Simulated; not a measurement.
# CBrF3 (P2_1/c): how G0W0 depends on its starting point

How much of the starting functional survives in the G0W0 gap of CBrF3 (P2_1/c)?

Main program and level: unnamed code; G0W0 on several functionals, plane waves, PAW.

This is a report of a sequence of runs, with most program output left out.

In doubt: masses and optical values from hybrid runs of this build are listed as unsure (step 4), which bears on the screening that GW takes from such a start.

## 1. Starting point

Symmetry: P2_1/c, No. 14, monoclinic system. Conventional cell: a = 7.962 Å, b = 5.853 Å, c = 8.146 Å, α = 90.00°, β = 111.72°, γ = 90.00°. Nearest to C lie 3 F at 1.34 Å and 1 Br at 1.95 Å. Nearest to Br lie 1 C at 1.95 Å. Nearest to F lie 1 C at 1.34 Å. F has 1 C at 1.34 Å nearest. Nearest to F lie 1 C at 1.34 Å. Farther neighbours and most contacts between anions are not listed.

Geometry: measured cell, ions relaxed with PBE. The runs that relaxed it are not among those shown.

## 2. G0W0 on LDA

Now the one-shot GW correction: screening in the RPA, then the self-energy of the levels asked for. This step takes PAW set soft_1 files.

This step: G0W0 on LDA, plane waves, PAW; PAW set soft_1.

Input file input.yaml:

```yaml
crystal:
  lattice:
    - [7.9616, 0.0, 0.0]
    - [0.0, 5.8533, 0.0]
    - [-3.0148630402, 0.0, 7.5675568613]
  atoms:
    - { symbol: C, position: [0.8019228836, 0.1087765861, 0.6875466131] }
    - { symbol: C, position: [0.1980771164, 0.6087765861, 0.8124533869] }
    - { symbol: C, position: [0.1980771164, 0.8912234139, 0.3124533869] }
    - { symbol: C, position: [0.8019228836, 0.3912234139, 0.1875466131] }
    - { symbol: Br, position: [0.6476672577, 0.8868198133, 0.741661624] }
    - { symbol: Br, position: [0.3523327423, 0.3868198133, 0.758338376] }
    - { symbol: Br, position: [0.3523327423, 0.1131801867, 0.258338376] }
    - { symbol: Br, position: [0.6476672577, 0.6131801867, 0.241661624] }
    - { symbol: F, position: [0.9620068759, 0.121725103, 0.8217929354] }
    - { symbol: F, position: [0.0379931241, 0.621725103, 0.6782070646] }
    - { symbol: F, position: [0.0379931241, 0.878274897, 0.1782070646] }
    - { symbol: F, position: [0.9620068759, 0.378274897, 0.3217929354] }
    - { symbol: F, position: [0.7241975736, 0.3156138772, 0.6613413935] }
    - { symbol: F, position: [0.2758024264, 0.8156138772, 0.8386586065] }
    - { symbol: F, position: [0.2758024264, 0.6843861228, 0.3386586065] }
    - { symbol: F, position: [0.7241975736, 0.1843861228, 0.1613413935] }
    - { symbol: F, position: [0.8298667462, 0.0478050269, 0.5413839642] }
    - { symbol: F, position: [0.1701332538, 0.5478050269, 0.9586160358] }
    - { symbol: F, position: [0.1701332538, 0.9521949731, 0.4586160358] }
    - { symbol: F, position: [0.8298667462, 0.4521949731, 0.0413839642] }
kpoints:
  mp_grid: { grid: [2, 2, 2] }
hamiltonian:
  xc: lda
  pseudopotentials: { kind: paw, paw: { folder: soft_1 }, xc_functional: pbe }
scf:
  occupations: { method: fixed }
gw:
  n_empty_bands: 1052
  ecut_chi: 120.0
  qp_bands: [v4, c4]
  qp_kpoints: band_edges
  screening: { model: contour_deformation }
```

On the command line:

```bash
> dft run input.yaml --threads 2 --pin off --max-ram 92160MiB --backend cuda --events-out ev --progress --plain --runs-dir out --devices 1 --max-vram 13GiB
```

Elapsed: 48 s, on 1 × NVIDIA H100 80GB HBM3 (shared by 6 runs) with 2 threads of AMD EPYC 7R13 (Zen 3), shared host; peak memory 3.2 GiB; 69 s of CPU time.

This step gave:

| Quantity | Value |
| --- | --- |
| bands summed | 1116 |
| RPA ε∞ on this mesh (eigenvalues) | 1.997, 2.183, 2.214 |
| plane waves in the screening matrix | 1037 |
| q-points in the mesh | 8 |
| G0W0 gap on the mesh | 8.831 eV |
| k of the valence top | -0.5, -0.5, 0 |
| k of the conduction bottom | 0, 0, 0 |
| starting gap on the mesh | 4.785 eV |
| Z at the valence top | 0.8212 |
| Z at the conduction bottom | 0.8321 |
| least direct G0W0 gap on the computed points | 8.888 eV |

The gap on the mesh goes from 4.78 eV to 8.83 eV, a correction of +4.05 eV. Between the two edge states, bare exchange in place of the xc potential would open the gap by 9.61 eV, and correlation takes back 5.57 eV.

## 3. G0W0 on PBE

The same correction from a different start measures what one shot leaves open.

This step: G0W0 on PBE, plane waves, PAW; PAW set soft_1.

Edit input.yaml of step 2 so:

```diff
@@ -29,4 +29,4 @@
 hamiltonian:
-  xc: lda
-  pseudopotentials: { kind: paw, paw: { folder: soft_1 }, xc_functional: pbe }
+  xc: pbe
+  pseudopotentials: { kind: paw, paw: { folder: soft_1 } }
 scf:
```

Elapsed: 82 s, on 1 × NVIDIA H100 80GB HBM3 (shared by 6 runs) with 2 threads; peak memory 3.2 GiB; 2.4 min of CPU time.

Numbers from this step:

```yaml
bands_summed: 1116
rpa_eps_infinity_on_this_mesh_eigenvalues: 1.945, 2.125, 2.158
plane_waves_in_the_screening_matrix: 1037
q_points_in_the_mesh: 8
g0w0_gap_on_the_mesh: 9.031 eV
k_of_the_valence_top: -0.5, -0.5, 0
k_of_the_conduction_bottom: 0, 0, 0
starting_gap_on_the_mesh: 4.916 eV
z_at_the_valence_top: 0.8258
z_at_the_conduction_bottom: 0.8360
least_direct_g0w0_gap_on_the_computed_points: 9.084 eV
```

Against the run with 2×2×2 mesh, 1052 empty bands, screening to 120 eV, PAW set soft_1 files on LDA, the gap moves by +0.20 eV, while the start moved by +0.13 eV.

## 4. G0W0 on HSE06

This step: G0W0 on HSE06, plane waves, PAW; PAW set soft_1.

Edit input.yaml of step 3 so:

```diff
@@ -29,3 +29,3 @@
 hamiltonian:
-  xc: pbe
+  xc: hse06
   pseudopotentials: { kind: paw, paw: { folder: soft_1 } }
```

Run time: 3.5 min. Hardware: 1 × NVIDIA H100 80GB HBM3 (shared by 6 runs) with 2 threads; peak memory 3.5 GiB; 4.3 min of CPU time.

Numbers from this step:

```
bands summed                                 : 1116
RPA ε∞ on this mesh (eigenvalues)            : 1.808, 1.941, 1.967
plane waves in the screening matrix          : 1037
G0W0 gap on the mesh                         : 9.650 eV
k of the valence top                         : -0.5, -0.5, 0
k of the conduction bottom                   : 0, 0, 0
starting gap on the mesh                     : 6.463 eV
least direct G0W0 gap on the computed points : 9.707 eV
```

Against the run with 2×2×2 mesh, 1052 empty bands, screening to 120 eV, PAW set soft_1 files on PBE, the gap moves by +0.62 eV, while the start moved by +1.55 eV.

## 5. The starts together

All on the 2×2×2 mesh with 1052 empty bands and screening to 120 eV. Times are wall times on 1 × NVIDIA H100 80GB HBM3 (shared by 6 runs) with 2 threads of AMD EPYC 7R13 (Zen 3), shared host, good to a factor of about two.

| start | starting gap (eV) | shift (eV) | G0W0 gap (eV) | RPA ε∞ (harmonic mean) | Z (valence, conduction) | time |
| --- | --- | --- | --- | --- | --- | --- |
| LDA | 4.78 | +4.05 | 8.83 | 2.13 | 0.82, 0.83 | 48 s |
| PBE | 4.92 | +4.11 | 9.03 | 2.07 | 0.83, 0.84 | 82 s |
| HSE06 | 6.46 | +3.19 | 9.65 | 1.90 | 0.85, 0.86 | 3.5 min |

The parts of the quasiparticle energy at the two band edges (eV; QP = start + Σx + Σc − Vxc):

| run | edge | start | Σx | Σc | Vxc | Z | QP |
| --- | --- | --- | --- | --- | --- | --- | --- |
| LDA | valence top | -0.22 | -20.62 | 2.05 | -16.63 | 0.82 | -2.15 |
| LDA | conduction bottom | 4.57 | -10.07 | -3.52 | -15.70 | 0.83 | 6.68 |
| PBE | valence top | 0.05 | -20.65 | 2.06 | -16.41 | 0.83 | -2.13 |
| PBE | conduction bottom | 4.96 | -10.20 | -3.40 | -15.54 | 0.84 | 6.90 |
| HSE06 | valence top | -0.98 | -20.54 | 1.66 | -17.29 | 0.85 | -2.57 |
| HSE06 | conduction bottom | 5.49 | -9.66 | -3.10 | -14.37 | 0.86 | 7.08 |

For a hybrid start, Vxc holds its share of exact exchange.

## 6. What came out

```yaml
g0w0_lda: 8.83 eV (start 4.78 eV)
g0w0_pbe: 9.03 eV (start 4.92 eV)
g0w0_hse06: 9.65 eV (start 6.46 eV)
known_limits: not at the basis limit; no spin-orbit coupling; coarse k mesh
```

The starting gaps span 1.68 eV and the G0W0 gaps 0.82 eV. Between LDA and HSE06, 0.82 eV of the 1.68 eV survives, 49 %. HSE06 screens less than LDA (ε∞ 1.90 against 2.13). Of the 0.82 eV by which its G0W0 gap is higher, the correlation part gives +0.80 eV, and exchange with the one-particle terms, which follow the orbitals, +0.02 eV. The smallest correction, +3.19 eV, is on HSE06, the start nearest to reproducing itself. Bands and cutoff are finite, so the gap is not at the basis limit. The miss can reach some tenths of an eV and take either sign; the mesh is an error of its own. The 2×2×2 mesh is coarse for this cell (its supercell is 12 Å along the shortest edge). The RPA ε∞ on it, from the LDA start, is 2.00, 2.18 and 2.21; such meshes misread the long-range screening, most where the gap is narrow. The many-body steps are scalar-relativistic: spin-orbit coupling is not in them.

[Paths, hosts, dates, memory and timing lines, banners, echoed tables and standing remarks are left out of the program output.]

[Logs are printed without paths, hosts, clocks, repeated set-up lines and the standing remarks that a program may print on its own settings, such as how far it seeks lower states.]

[Runs of the session that timed out or met a known fault of the program may be left out.]

[Cells called generated may have been cut or substituted from an entry of the Crystallography Open Database or the Materials Project.]

[Hosts, paths, dates, database ids (printed as entryN), source tags and the programs' standing remarks are cut or masked in the printed files.]
